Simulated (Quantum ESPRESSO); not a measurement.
# C (Diamond) under biaxial strain, [111] free, part 2 of 3

How do the gap, the valleys and the masses of C (Diamond) change in a film strained to its substrate, grown along [111]? The cell was relaxed beforehand at this level; its volume lies 1.1 % under that of the starting entry.

Quantum ESPRESSO 7.5; DFT PBEsol, scalar-relativistic, plane waves, GBRV ultrasoft pseudopotentials.

So far, gap (eV): step 4 (band edges, strain +0 %) 4.03; step 6 (strain -0.005) 4.05; step 8 (strain 0.005) 4.00.

### 9. Cell, strain -1 %

The input, relax.in:

```
 &control
    calculation='relax',
    prefix='x',
    outdir='./tmp',
    pseudo_dir='./pseudo',
    tprnfor=.true.,
    tstress=.true.,
    forc_conv_thr=1.5d-04,
    etot_conv_thr=1.0d-06,
    nstep=40,
 /
 &system
    ibrav=0,
    nat=2,
    ntyp=1,
    ecutwfc=45.0,
    ecutrho=270.0,
    occupations='smearing',
    smearing='gaussian',
    degauss=0.001,
 /
 &electrons
    conv_thr=1.0d-10,
    mixing_beta=0.7,
    electron_maxstep=100,
 /
 &ions
 /
ATOMIC_SPECIES
 C      12.0110  C.upf
CELL_PARAMETERS angstrom
     0.013184985    1.772463847    1.772463847
     1.772463847    0.013184985    1.772463847
     1.772463847    1.772463847    0.013184985
ATOMIC_POSITIONS crystal
 C      0.500000000   0.500000000   0.500000000
 C      0.750000000   0.750000000   0.750000000
K_POINTS automatic
 8 8 8 0 0 0
```

Launch:

```
> OMP_NUM_THREADS=1 mpirun -n 3 pw.x -nk 3 -in relax.in > relax.out
```

Output:

```text
[banner, memory and clock lines left out]
Program PWSCF v.7.5

     Message from routine setup:
     using ibrav=0 with symmetry is DISCOURAGED, use correct ibrav instead

     G-vector sticks info

     bravais-lattice index     =            0
     lattice parameter (alat)  =       4.7369  a.u.
     unit-cell volume          =      74.3166 (a.u.)^3
     number of atoms/cell      =            2
     number of atomic types    =            1
[...]
bfgs converged in   4 scf cycles and   3 bfgs steps
     (criteria: energy <  1.0E-06 Ry, force <  1.5E-04 Ry/Bohr)

     End of BFGS Geometry Optimization

     Final energy             =     -22.9468198036 Ry

     File ./tmp/x.bfgs deleted, as requested
Begin final coordinates

ATOMIC_POSITIONS (crystal)
C                0.5001254428        0.5001254428        0.5001254428
C                0.7498745572        0.7498745572        0.7498745572
End final coordinates

     XML data file, charge density, pseudopotentials, collected wavefunctions
[key lines of the parts left out:]
!    total energy              =     -22.94681980 Ry
the Fermi energy is    16.4570 ev
convergence has been achieved in   2 iterations
```

The job ended after 5.6 s (3 MPI ranks of Intel Xeon at 2.80GHz (Skylake/Cascade Lake), shared host; peak memory 0.22 GiB).

Hardly anything moved in the relaxation; the energy changed by under 0.2 meV an atom.

With a free strain of +0.11 %, built into this cell, the stress on the free axis is gone.

### 10. Band edges, strain -1 %

The input, bands.in:

```
 &control
  verbosity = 'high'
    calculation='bands',
    prefix='x',
    outdir='./tmp',
    pseudo_dir='./pseudo',
 /
 &system
  nbnd = 12
    ibrav=0,
    nat=2,
    ntyp=1,
    ecutwfc=45.0,
    ecutrho=270.0,
    occupations='smearing',
    smearing='gaussian',
    degauss=0.001,
 /
 &electrons
  diago_full_acc = .true.
  diago_thr_init = 1.0d-9
    conv_thr=1.0d-10,
    mixing_beta=0.7,
    electron_maxstep=100,
 /
 ATOMIC_SPECIES
 C      12.0110  C.upf
CELL_PARAMETERS angstrom
     0.013184985    1.772463847    1.772463847
     1.772463847    0.013184985    1.772463847
     1.772463847    1.772463847    0.013184985
ATOMIC_POSITIONS crystal
 C      0.500125443   0.500125443   0.500125443
 C      0.749874557   0.749874557   0.749874557
K_POINTS crystal
 212
  -0.001690697  0.368256725  0.368256725 1
  -0.001606758  0.379540581  0.379540581 1
   0.009593159  0.368340663  0.379540581 1
   0.009593159  0.379540581  0.368340663 1
   0.006347547  0.376294969  0.384214506 1
  -0.009610234  0.376176263  0.368256725 1
   0.006347547  0.384214506  0.376294969 1
  -0.009610234  0.368256725  0.376176263 1
      [... 204 more points cut here ...]
```

Launch:

```
> OMP_NUM_THREADS=1 mpirun -n 3 pw.x -nk 3 -in bands.in > bands.out
```

Output:

```text
[banner, memory and clock lines left out]
Program PWSCF v.7.5

     Atomic positions and unit cell read from directory:
     ./tmp/x.save/

     Message from routine setup:
     using ibrav=0 with symmetry is DISCOURAGED, use correct ibrav instead

     G-vector sticks info

     bravais-lattice index     =            0
     lattice parameter (alat)  =       4.7369  a.u.
     unit-cell volume          =      74.3166 (a.u.)^3
     number of atoms/cell      =            2
     number of atomic types    =            1
     number of electrons       =         8.00
[...]
36.3536  37.6271  47.5813  48.2071

          k = 0.5240 0.0128-0.0031 (   380 PWs)   bands (ev):

    -3.0211   5.3890   7.8914   8.0537  17.9628  20.6727  29.1876  29.1937
    36.2012  37.5507  47.1331  48.4327

          k = 0.5240-0.0031 0.0128 (   380 PWs)   bands (ev):

    -3.0211   5.3890   7.8914   8.0537  17.9628  20.6727  29.1876  29.1937
    36.2012  37.5507  47.1331  48.4327

     [... levels at further points cut ...]
          k = 0.0205-0.0164-0.0213 (   358 PWs)   bands (ev):

    -8.0197  13.7266  13.8027  13.8459  19.3298  19.6505  19.6861  27.9595
    33.2656  39.9489  40.1279  41.4183

     XML data file, pseudopotentials, collected wavefunctions
```

Elapsed: 7.1 s, on 3 MPI ranks; peak memory 0.22 GiB; 21 s of CPU time.

Principal masses from central differences at 0.008 and 0.03 1/Å; none where several bands meet, where no mass tensor could be fitted or where the gap at the point is too small for a parabola; 0.04 and 0.08 1/Å away from Γ, extrapolated to zero step, since the plane-wave count jumps with k; further search points (duplicates, points on the flank of a listed extremum, points without a mass tensor) are left out. Band extrema:

| band | point | k1 | k2 | k3 | valleys in the zone | degeneracy | E - E_VBM (eV) | direct gap there (eV) | m1 (m_e) | m2 (m_e) | m3 (m_e) | DOS mass of one valley (m_e) | conductivity mass (m_e) | non-parabolicity (1/eV) |
| --- | --- | --- | --- | --- | --- | --- | --- | --- | --- | --- | --- | --- | --- | --- |
| conduction | (0,0.37,0.37) | -0.0017 | 0.3683 | 0.3683 | 6 | 1 | 4.053 | 9.879 | 0.267 | 0.308 | 1.66 | 0.515 | 0.395 | - |
| valence | Γ | 0 | 0 | 0 | 1 | 2 | 0 | 5.385 | - | - | - | - | - | - |

The gap is 4.053 eV, +18 meV against the first member of the series.

### 11. Cell, strain +1 %

Edit relax.in of step 9 so:

```diff
@@ -31,5 +31,5 @@
 CELL_PARAMETERS angstrom
-     0.013184985    1.772463847    1.772463847
-     1.772463847    0.013184985    1.772463847
-     1.772463847    1.772463847    0.013184985
+    -0.013069367    1.781750481    1.781750481
+     1.781750481   -0.013069367    1.781750481
+     1.781750481    1.781750481   -0.013069367
 ATOMIC_POSITIONS crystal
```

Launch:

```
> OMP_NUM_THREADS=1 mpirun -n 3 pw.x -nk 3 -in relax.in > relax.out
```

Output:

```text
[banner, memory and clock lines left out]
Program PWSCF v.7.5

     Message from routine setup:
     using ibrav=0 with symmetry is DISCOURAGED, use correct ibrav instead

     G-vector sticks info

     bravais-lattice index     =            0
     lattice parameter (alat)  =       4.7618  a.u.
     unit-cell volume          =      77.1826 (a.u.)^3
     number of atoms/cell      =            2
     number of atomic types    =            1
[...]
bfgs converged in   3 scf cycles and   2 bfgs steps
     (criteria: energy <  1.0E-06 Ry, force <  1.5E-04 Ry/Bohr)

     End of BFGS Geometry Optimization

     Final energy             =     -22.9469244886 Ry

     File ./tmp/x.bfgs deleted, as requested
Begin final coordinates

ATOMIC_POSITIONS (crystal)
C                0.4999007079        0.4999007079        0.4999007079
C                0.7500992921        0.7500992921        0.7500992921
End final coordinates

     XML data file, charge density, pseudopotentials, collected wavefunctions
[key lines of the parts left out:]
!    total energy              =     -22.94692449 Ry
the Fermi energy is    15.6055 ev
convergence has been achieved in   4 iterations
```

The job ended after 6.9 s (3 MPI ranks; peak memory 0.22 GiB).

With a free strain of -0.10 %, built into this cell, the stress on the free axis is gone.

### 12. Band edges, strain +1 %

The input, bands.in:

```
 &control
  verbosity = 'high'
    calculation='bands',
    prefix='x',
    outdir='./tmp',
    pseudo_dir='./pseudo',
 /
 &system
  nbnd = 12
    ibrav=0,
    nat=2,
    ntyp=1,
    ecutwfc=45.0,
    ecutrho=270.0,
    occupations='smearing',
    smearing='gaussian',
    degauss=0.001,
 /
 &electrons
  diago_full_acc = .true.
  diago_thr_init = 1.0d-9
    conv_thr=1.0d-10,
    mixing_beta=0.7,
    electron_maxstep=100,
 /
 ATOMIC_SPECIES
 C      12.0110  C.upf
CELL_PARAMETERS angstrom
    -0.013069367    1.781750481    1.781750481
     1.781750481   -0.013069367    1.781750481
     1.781750481    1.781750481   -0.013069367
ATOMIC_POSITIONS crystal
 C      0.499900708   0.499900708   0.499900708
 C      0.750099292   0.750099292   0.750099292
K_POINTS crystal
 212
   0.001549317  0.368438116  0.368438116 1
   0.001466115  0.379781091  0.379781091 1
   0.012892293  0.368354913  0.379781091 1
   0.012892293  0.379781091  0.368354913 1
   0.009511179  0.376399978  0.384479506 1
  -0.006530211  0.376517644  0.368438116 1
   0.009511179  0.384479506  0.376399978 1
  -0.006530211  0.368438116  0.376517644 1
      [... 204 more points cut here ...]
```

Launch:

```
> OMP_NUM_THREADS=1 mpirun -n 3 pw.x -nk 3 -in bands.in > bands.out
```

Output:

```text
[banner, memory and clock lines left out]
Program PWSCF v.7.5

     Atomic positions and unit cell read from directory:
     ./tmp/x.save/

     Message from routine setup:
     using ibrav=0 with symmetry is DISCOURAGED, use correct ibrav instead

     G-vector sticks info

     bravais-lattice index     =            0
     lattice parameter (alat)  =       4.7618  a.u.
     unit-cell volume          =      77.1826 (a.u.)^3
     number of atoms/cell      =            2
     number of atomic types    =            1
     number of electrons       =         8.00
[...]
34.8736  36.3064  46.2427  46.8546

          k = 0.5181 0.0190 0.0030 (   391 PWs)   bands (ev):

    -3.3618   4.8821   7.4354   7.5914  17.1897  19.9074  27.9413  27.9876
    34.7390  36.2414  45.6859  47.0572

          k = 0.5181 0.0030 0.0190 (   391 PWs)   bands (ev):

    -3.3618   4.8821   7.4354   7.5914  17.1897  19.9074  27.9413  27.9876
    34.7390  36.2414  45.6859  47.0572

     [... levels at further points cut ...]
          k = 0.0244-0.0127-0.0254 (   397 PWs)   bands (ev):

    -8.1917  12.9897  13.0973  13.1673  18.6696  18.7041  18.9639  26.4127
    32.0926  38.7302  39.0163  40.2484

     XML data file, pseudopotentials, collected wavefunctions
```

It took 7.5 s on 3 MPI ranks; peak memory 0.22 GiB; 22 s of CPU time.

Principal masses from central differences at 0.008 and 0.03 1/Å; none where several bands meet, where no mass tensor could be fitted or where the gap at the point is too small for a parabola; 0.04 and 0.08 1/Å away from Γ, extrapolated to zero step, since the plane-wave count jumps with k; further search points (duplicates, points on the flank of a listed extremum, points without a mass tensor) are left out; none for the valence maximum, since another band lies close below it and the curvature changes within a few kT or between the two step lengths. Band extrema:

| band | point | k1 | k2 | k3 | valleys in the zone | degeneracy | E - E_VBM (eV) | direct gap there (eV) | m1 (m_e) | m2 (m_e) | m3 (m_e) | DOS mass of one valley (m_e) | conductivity mass (m_e) | non-parabolicity (1/eV) |
| --- | --- | --- | --- | --- | --- | --- | --- | --- | --- | --- | --- | --- | --- | --- |
| conduction | (0,0.37,0.37) | 0.0015 | 0.3684 | 0.3684 | 6 | 1 | 3.966 | 9.574 | 0.268 | 0.307 | 1.63 | 0.513 | 0.395 | - |
| valence | Γ | 0 | 0 | 0 | 1 | 1 | 0 | 5.394 | - | - | - | - | - | - |

The gap is 3.966 eV, -69 meV against the first member of the series.

### 13. Cell, strain -1.5 %

Edit relax.in of step 11 so:

```diff
@@ -31,5 +31,5 @@
 CELL_PARAMETERS angstrom
-    -0.013069367    1.781750481    1.781750481
-     1.781750481   -0.013069367    1.781750481
-     1.781750481    1.781750481   -0.013069367
+     0.019785736    1.770179351    1.770179351
+     1.770179351    0.019785736    1.770179351
+     1.770179351    1.770179351    0.019785736
 ATOMIC_POSITIONS crystal
```

Launch:

```
> OMP_NUM_THREADS=1 mpirun -n 3 pw.x -nk 3 -in relax.in > relax.out
```

Output:

```text
[banner, memory and clock lines left out]
Program PWSCF v.7.5

     Message from routine setup:
     using ibrav=0 with symmetry is DISCOURAGED, use correct ibrav instead

     G-vector sticks info

     bravais-lattice index     =            0
     lattice parameter (alat)  =       4.7309  a.u.
     unit-cell volume          =      73.6098 (a.u.)^3
     number of atoms/cell      =            2
     number of atomic types    =            1
[...]
bfgs converged in   4 scf cycles and   3 bfgs steps
     (criteria: energy <  1.0E-06 Ry, force <  1.5E-04 Ry/Bohr)

     End of BFGS Geometry Optimization

     Final energy             =     -22.9459410259 Ry

     File ./tmp/x.bfgs deleted, as requested
Begin final coordinates

ATOMIC_POSITIONS (crystal)
C                0.5001978545        0.5001978545        0.5001978545
C                0.7498021455        0.7498021455        0.7498021455
End final coordinates

     XML data file, charge density, pseudopotentials, collected wavefunctions
[key lines of the parts left out:]
!    total energy              =     -22.94594103 Ry
the Fermi energy is    16.6725 ev
convergence has been achieved in   2 iterations
```

Wall time 6.1 s (3 MPI ranks); peak memory 0.22 GiB.

With a free strain of +0.17 %, built into this cell, the stress on the free axis is gone.

### 14. Band edges, strain -1.5 %

The input, bands.in:

```
 &control
  verbosity = 'high'
    calculation='bands',
    prefix='x',
    outdir='./tmp',
    pseudo_dir='./pseudo',
 /
 &system
  nbnd = 12
    ibrav=0,
    nat=2,
    ntyp=1,
    ecutwfc=45.0,
    ecutrho=270.0,
    occupations='smearing',
    smearing='gaussian',
    degauss=0.001,
 /
 &electrons
  diago_full_acc = .true.
  diago_thr_init = 1.0d-9
    conv_thr=1.0d-10,
    mixing_beta=0.7,
    electron_maxstep=100,
 /
 ATOMIC_SPECIES
 C      12.0110  C.upf
CELL_PARAMETERS angstrom
     0.019785736    1.770179351    1.770179351
     1.770179351    0.019785736    1.770179351
     1.770179351    1.770179351    0.019785736
ATOMIC_POSITIONS crystal
 C      0.500197854   0.500197854   0.500197854
 C      0.749802146   0.749802146   0.749802146
K_POINTS crystal
 212
  -0.002599933  0.370365114  0.370365114 1
  -0.002473973  0.381634426  0.381634426 1
   0.008669379  0.370491074  0.381634426 1
   0.008669379  0.381634426  0.370491074 1
   0.005457741  0.378422788  0.386302327 1
  -0.010479472  0.378244653  0.370365114 1
   0.005457741  0.386302327  0.378422788 1
  -0.010479472  0.370365114  0.378244653 1
      [... 204 more points cut here ...]
```

Launch:

```
> OMP_NUM_THREADS=1 mpirun -n 3 pw.x -nk 3 -in bands.in > bands.out
```

Output:

```text
[banner, memory and clock lines left out]
Program PWSCF v.7.5

     Atomic positions and unit cell read from directory:
     ./tmp/x.save/

     Message from routine setup:
     using ibrav=0 with symmetry is DISCOURAGED, use correct ibrav instead

     G-vector sticks info

     bravais-lattice index     =            0
     lattice parameter (alat)  =       4.7309  a.u.
     unit-cell volume          =      73.6098 (a.u.)^3
     number of atoms/cell      =            2
     number of atomic types    =            1
     number of electrons       =         8.00
[...]
36.7687  37.9867  47.9622  48.5017

          k = 0.5286 0.0111-0.0048 (   377 PWs)   bands (ev):

    -2.8749   5.4403   7.9486   8.1940  18.1527  20.8285  29.5480  29.5607
    36.6124  37.9098  47.5591  48.7537

          k = 0.5286-0.0048 0.0111 (   377 PWs)   bands (ev):

    -2.8749   5.4403   7.9486   8.1940  18.1527  20.8285  29.5480  29.5607
    36.6124  37.9098  47.5591  48.7537

     [... levels at further points cut ...]
          k = 0.0206-0.0162-0.0219 (   348 PWs)   bands (ev):

    -7.9740  13.9014  13.9655  14.0329  19.4210  19.9088  19.9436  28.3704
    33.5749  40.1970  40.4185  41.7273

     XML data file, pseudopotentials, collected wavefunctions
```

Run time: 6.2 s. Hardware: 3 MPI ranks; peak memory 0.22 GiB; 18 s of CPU time.

Principal masses from central differences at 0.008 and 0.03 1/Å; none where several bands meet, where no mass tensor could be fitted or where the gap at the point is too small for a parabola; 0.04 and 0.08 1/Å away from Γ, extrapolated to zero step, since the plane-wave count jumps with k; further search points (duplicates, points on the flank of a listed extremum, points without a mass tensor) are left out. Band extrema:

| band | point | k1 | k2 | k3 | valleys in the zone | degeneracy | E - E_VBM (eV) | direct gap there (eV) | m1 (m_e) | m2 (m_e) | m3 (m_e) | DOS mass of one valley (m_e) | conductivity mass (m_e) | non-parabolicity (1/eV) |
| --- | --- | --- | --- | --- | --- | --- | --- | --- | --- | --- | --- | --- | --- | --- |
| conduction | (0,0.37,0.37) | -0.0026 | 0.3704 | 0.3704 | 6 | 1 | 4.054 | 9.928 | 0.257 | 0.323 | 1.7 | 0.521 | 0.396 | - |
| valence | Γ | 0 | 0 | 0 | 1 | 2 | 0 | 5.285 | - | - | - | - | - | - |

The gap is 4.054 eV, +19 meV against the first member of the series.

### 15. Cell, strain +1.5 %

Edit relax.in of step 13 so:

```diff
@@ -31,5 +31,5 @@
 CELL_PARAMETERS angstrom
-     0.019785736    1.770179351    1.770179351
-     1.770179351    0.019785736    1.770179351
-     1.770179351    1.770179351    0.019785736
+    -0.019600165    1.784104930    1.784104930
+     1.784104930   -0.019600165    1.784104930
+     1.784104930    1.784104930   -0.019600165
 ATOMIC_POSITIONS crystal
```

Launch:

```
> OMP_NUM_THREADS=1 mpirun -n 3 pw.x -nk 3 -in relax.in > relax.out
```

Output:

```text
[banner, memory and clock lines left out]
Program PWSCF v.7.5

     Message from routine setup:
     using ibrav=0 with symmetry is DISCOURAGED, use correct ibrav instead

     G-vector sticks info

     bravais-lattice index     =            0
     lattice parameter (alat)  =       4.7681  a.u.
     unit-cell volume          =      77.9087 (a.u.)^3
     number of atoms/cell      =            2
     number of atomic types    =            1
[...]
bfgs converged in   4 scf cycles and   3 bfgs steps
     (criteria: energy <  1.0E-06 Ry, force <  1.5E-04 Ry/Bohr)

     End of BFGS Geometry Optimization

     Final energy             =     -22.9461578390 Ry

     File ./tmp/x.bfgs deleted, as requested
Begin final coordinates

ATOMIC_POSITIONS (crystal)
C                0.4998603858        0.4998603858        0.4998603858
C                0.7501396142        0.7501396142        0.7501396142
End final coordinates

     XML data file, charge density, pseudopotentials, collected wavefunctions
[key lines of the parts left out:]
!    total energy              =     -22.94615784 Ry
the Fermi energy is    15.3989 ev
convergence has been achieved in   2 iterations
```

Wall time 6.1 s (3 MPI ranks); peak memory 0.22 GiB; 17 s of CPU time.

With a free strain of -0.15 %, built into this cell, the stress on the free axis is gone.

(Part 2 of 3 ends here.)

[Launcher and loader lines and one remark on files are left out of these logs.]

[Logs are printed without paths, hosts, clocks, repeated set-up lines and the standing remarks that a program may print on its own settings, such as how far it seeks lower states.]

[Hosts, paths, dates, database ids (printed as entryN), source tags and the programs' standing remarks are cut or masked in the printed files.]
